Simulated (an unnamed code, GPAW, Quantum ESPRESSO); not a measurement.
# Monolayer T-TiI2: surface electronic structure, part 3 of 3

How far below the vacuum do the levels of monolayer T-TiI2 lie, and where along the normal do they sit? Spin–orbit coupling is left out of the bands unless a step names it.

unnamed code, Quantum ESPRESSO 7.5 and GPAW 26.7.0; DFT, LDA, plane-wave PAW, default files, scalar-relativistic (the session's first sound run).

So far, work function, upper face (eV): step 3 (relaxation, LDA) 3.72; step 4 (layer-resolved bands, DOS and potential, LDA) 3.72; step 5 (with PBEsol) 3.51; step 7 (Quantum ESPRESSO: planar potential) 3.74.

## 10. GPAW, plane waves

This step: DFT, LDA, PAW datasets of GPAW, plane waves, scalar-relativistic (GPAW 26.7.0).

GPAW, with its own PAW datasets and plane waves, is a further check on the main run's cell.

The input, run.py:

```python
import json
import numpy as np
from ase import Atoms
from ase.parallel import paropen
from gpaw import GPAW, PW, FermiDirac, Mixer, MixerDif, setup_paths

atoms = Atoms(['I', 'Ti', 'I'],
              cell=[[3.86044, -0.0, 0.0], [-1.93022, 3.343239, 0.0], [0.0, 0.0, 18.526506]],
              scaled_positions=[[0.333333, 0.666667, 0.589723], [-0.0, -0.0, 0.5], [0.666667, 0.333333, 0.410277]],
              pbc=(True, True, True))
params = dict(mode=PW(420),
              xc='LDA',
              kpts={'size': (12, 12, 1), 'gamma': True},
              occupations=FermiDirac(0.05),
              nbands=-8,
              maxiter=200,
              txt='gs.txt',
              mixer=Mixer(0.05, 8, 80))
atoms.calc = calc = GPAW(**params)
atoms.get_potential_energy()
ef = calc.get_fermi_level()
nk, ns = len(calc.get_ibz_k_points()), calc.get_number_of_spins()
out = dict(free=atoms.get_potential_energy(force_consistent=True), ef=ef, nel=calc.get_number_of_electrons(), cell=atoms.cell[:], frac=atoms.get_scaled_positions(wrap=False),
           eig=[[calc.get_eigenvalues(k, s) for k in range(nk)] for s in range(ns)], forces=atoms.get_forces(apply_constraint=False))
out['v'] = calc.get_electrostatic_potential().mean(axis=(0, 1))
out['site_potential'] = calc.get_atomic_electrostatic_potentials()
dos = calc.dos(shift_fermi_level=False)
e = ef + np.arange(-30, 12, 0.05)
out['e'], out['dos'] = e - ef, dos.raw_dos(e, width=0.15)
kpts = [[0.333333, 0.333333, 0.0], [0.316667, 0.316667, 0.0], [0.3, 0.3, 0.0], [0.283333, 0.283333, 0.0], ..., [0.35, 0.3, 0.0]]  # list cut here
bands = calc.fixed_density(kpts=kpts, symmetry='off', txt='bands.txt', convergence={'bands': -2})
out['band_e'] = [[bands.get_eigenvalues(k, s) for k in range(len(kpts))] for s in range(ns)]
bands.write('bands.gpw', mode='all')
with paropen('out.json', 'w') as f:
    json.dump(out, f, default=lambda a: a.tolist())
```

On the command line:

```bash
$ OMP_NUM_THREADS=1 mpirun -n 4 gpaw python run.py > run.log
```

Numbers from this step:

```
free energy               : -13.28 eV
Fermi energy              : 0.1403 eV
work function, upper face : 3.718 eV
work function, lower face : 3.718 eV
DOS at the Fermi level    : 3.024 states/eV/cell
```

A(k,E), total over k along the path and E. Zero: Fermi level.

Values in eV⁻¹, 12 rows by 16 columns, each cell a mean:
```
2.16 1.53 1.55 2.10 2.18 2.16 2.08 2.13 2.08 2.12 2.17 1.55 1.25 1.45 1.69 2.18
3.00 2.38 1.79 1.60 1.48 0.81 0.37 0.51 1.54 2.28 2.23 2.15 2.10 2.17 2.33 2.90
0.60 1.26 1.91 2.12 2.25 2.85 3.20 3.10 2.19 1.18 0.51 0.28 0.25 0.68 1.19 0.70
0.08 0.09 0.11 0.13 0.15 0.19 0.23 0.21 0.20 0.39 0.89 1.06 1.08 0.66 0.12 0.08
0.05 0.05 0.06 0.07 0.10 0.21 0.68 0.38 0.14 0.10 0.09 0.09 0.09 0.07 0.05 0.05
0.06 0.07 0.09 0.16 0.78 1.77 1.83 2.00 1.28 0.62 0.18 0.13 0.11 0.09 0.07 0.06
0.18 0.26 0.93 2.12 2.57 2.53 2.36 2.26 2.77 2.42 2.32 1.56 1.34 0.64 0.20 0.18
2.33 2.81 2.58 1.76 1.66 1.47 1.23 1.44 1.33 1.42 1.28 2.41 3.17 3.85 3.20 2.34
1.60 1.79 1.50 1.77 1.09 0.23 0.11 0.14 0.69 1.50 1.38 0.88 0.34 0.39 1.48 1.63
2.98 2.15 2.13 1.49 1.13 0.91 0.63 0.77 1.06 1.31 1.99 1.31 1.13 1.17 1.45 2.90
0.23 0.31 0.16 0.09 0.12 0.32 0.58 0.45 0.18 0.10 0.23 1.06 1.21 1.19 0.97 0.27
0.05 0.05 0.04 0.03 0.03 0.04 0.04 0.04 0.03 0.03 0.04 0.07 0.11 0.10 0.07 0.05
```
Columns: k along the path (Å⁻¹) from 0 to 2.57; rows upwards: E (eV) from -7.7 to 1.71.

Peaks of A(k,E) at the labelled points: for each region the eleven nearest the zero at most, each over 6 % of that point's highest, and the highest may be left out; weight and spread sum the levels within three half widths or 0.3 eV, so near peaks share levels. Peaks of the spectral function, the first 40 of 54 rows:

```csv
point,weight on,E (eV),A (1/eV),weight near the peak,rms spread of levels (eV)
K,total,-5.82,4.436,3,0.102
K,total,-5.62,6.985,3,0.102
K,total,-4.82,3.472,1,0
K,total,-4.18,6.443,2,0
K,total,0.44,7.473,3,0.069
K,total,1.46,6.448,2,0
K,top,-5.82,1.485,0.984,0.103
K,top,-5.62,2.261,0.984,0.103
K,top,-4.82,1.371,0.403,0
K,top,-4.18,1.89,0.584,0
K,top,0.44,0.695,0.254,0.062
K,top,1.46,1.052,0.328,0
K,middle,-5.62,0.837,0.325,0.092
K,middle,-4.18,1.193,0.375,0
K,middle,0.44,4.484,1.788,0.068
K,middle,1.46,2.751,0.85,0
Γ,total,-6.18,3.202,1,0
Γ,total,-3.7,9.253,3,0.017
Γ,total,-2.24,6.4,2,0
Γ,total,-0.18,7.745,3,0.057
Γ,total,1.62,6.397,2,0
Γ,top,-6.18,0.838,0.261,0
Γ,top,-3.72,2.632,0.852,0.017
Γ,top,-2.24,2.487,0.781,0
Γ,top,-0.1,0.798,0.317,0.059
Γ,top,1.62,1.701,0.532,0
Γ,middle,-6.18,0.948,0.297,0
Γ,middle,-3.7,1.609,0.514,0.014
Γ,middle,-0.2,3.801,1.346,0.048
Γ,middle,1.62,2.299,0.723,0
M,total,-4.32,4.644,2,0.07
M,total,-4.22,4.779,3,0.173
M,total,-3.94,3.952,2,0.138
M,total,-3.56,3.516,1,0
M,total,-0.88,3.232,1,0
M,total,0.6,3.778,2,0.115
M,total,0.82,3.791,2,0.115
M,total,1.72,3.742,2,0.124
M,top,-6.64,1.061,0.325,0
M,top,-5.94,1.171,0.36,0
```

From the Fermi level. Planar mean, electrostatic potential against z:

```csv
z (Å),"planar mean, electrostatic potential (eV)"
0.0,3.72
0.5,3.72
1.0,3.72
1.5,3.72
2.0,3.72
2.5,3.72
3.0,3.72
3.5,3.72
4.0,3.72
4.5,3.71
5.0,3.69
5.5,3.59
6.0,3.18
6.5,1.37
7.0,-5.53
7.5,-17.9
8.0,-11.9
8.5,-4.76
9.0,-9.31
9.5,-9.66
10.0,-4.72
10.5,-11.2
11.0,-18.2
11.5,-6.20
12.0,1.17
12.5,3.13
13.0,3.58
13.5,3.69
14.0,3.71
14.5,3.72
15.0,3.72
15.5,3.72
16.0,3.72
16.5,3.72
17.0,3.72
17.5,3.72
18.0,3.72
```

The DOS has structure finer than the step of the table below, so its rows give means over 0.5 eV, whole bins alone (the curve runs from -16.5 to 3 eV). Peaks (eV: height): -14.20: 7.72, -5.70: 5.33, -3.80: 5.99, 0.60: 6.12, 1.20: 4.68.

The DOS by E, zero at the Fermi level; means over each step:

```csv
E (eV),DOS (states/eV/cell)
-16.0,0
-15.5,0.0536
-15.0,0.923
-14.5,3.55
-14.0,3.47
-13.5,0.00365
-13.0,0
-12.5,0
-12.0,0
-11.5,0
-11.0,0
-10.5,0
-10.0,0
-9.5,0
-9.0,0
-8.5,0
-8.0,0
-7.5,0
-7.0,0.0280
-6.5,1.01
-6.0,3.34
-5.5,2.73
-5.0,2.05
-4.5,3.94
-4.0,5.64
-3.5,3.83
-3.0,0.892
-2.5,0.484
-2.0,0.0476
-1.5,1.0e-4
-1.0,0.411
-0.5,2.09
0.0,3.23
0.5,5.07
1.0,3.13
1.5,4.19
2.0,1.88
2.5,0.180
```

Levels are drawn here with a half width of 0.1 eV, so heights of A(k,E) don't compare between steps with other widths.

## 11. The programs side by side

Same cell, functional and SCF mesh; potentials, basis and cutoffs are each program's own. Levels count from each run's own zero.

```csv
quantity,unnamed code,QE,GPAW
"work function, upper face (eV)",3.72,3.74,3.72
level at K (eV),-4.17,-4.17,-4.19
level at K (eV),0.29,0.29,0.30
level at K (eV),0.44,0.44,0.44
level at K (eV),1.45,1.46,1.46
level at Γ (eV),-2.22,-2.22,-2.25
level at Γ (eV),-0.20,-0.20,-0.20
level at Γ (eV),-0.08,-0.08,-0.08
level at Γ (eV),1.61,1.62,1.61
level at M (eV),-0.87,-0.88,-0.88
level at M (eV),0.59,0.59,0.59
level at M (eV),0.82,0.82,0.82
level at M (eV),1.72,1.73,1.72
```

## 12. Outcome

- work function: 3.72 eV

In words: The Fermi level of monolayer T-TiI2 lies 3.72 eV below the vacuum. At 21.2 eV the valence spectrum has its highest listed peaks within 10.8 eV at 0.2 eV (Ti 3d), 3.9 eV (I 5p) and 5.7 eV (I 5p). At 1486.7 eV the valence spectrum has its highest listed peaks within 13 eV at 3.9 eV (I 5p) and 5.8 eV (I 5p). The shell named is the one with most of the intensity, cross sections included, not always the one with most states there. In the main run, from 1486.7 eV towards hard X-rays the I 5s share grows by 16 points, as its cross section falls more slowly with photon energy than those of the shells it gains on. With PBEsol, the work function moves from 3.72 to 3.51 eV. The plane-wave programs agree on the work function, upper face to 0.02 eV. Over the 12 levels in this table, those of QE differ from the unnamed code's by 0.003 eV on average and 0.007 eV at most, matching each to the nearest level within 0.3 eV. Over the 12 levels in this table, those of GPAW differ from the unnamed code's by 0.006 eV on average and 0.027 eV at most, matching each to the nearest level within 0.3 eV. The structure comes from a computed Materials Project entry, not from a measurement. The in-plane lattice is the parent's, not this functional's own. Small or evenly spaced maxima in the DOS and spectra can be ripples of the k-mesh. Spin–orbit coupling is left out, which matters for the heavy atoms here.

[Logs are printed without paths, hosts, clocks, repeated set-up lines and the standing remarks that a program may print on its own settings, such as how far it seeks lower states.]

[Hosts, paths, dates, database ids (printed as entryN), source tags and the programs' standing remarks are cut or masked in the printed files.]

[Maps of the electrostatic potential energy from the unnamed code leave out the sawtooth potential of an applied field or a dipole correction, so their vacuum need not be flat; work functions include it.]
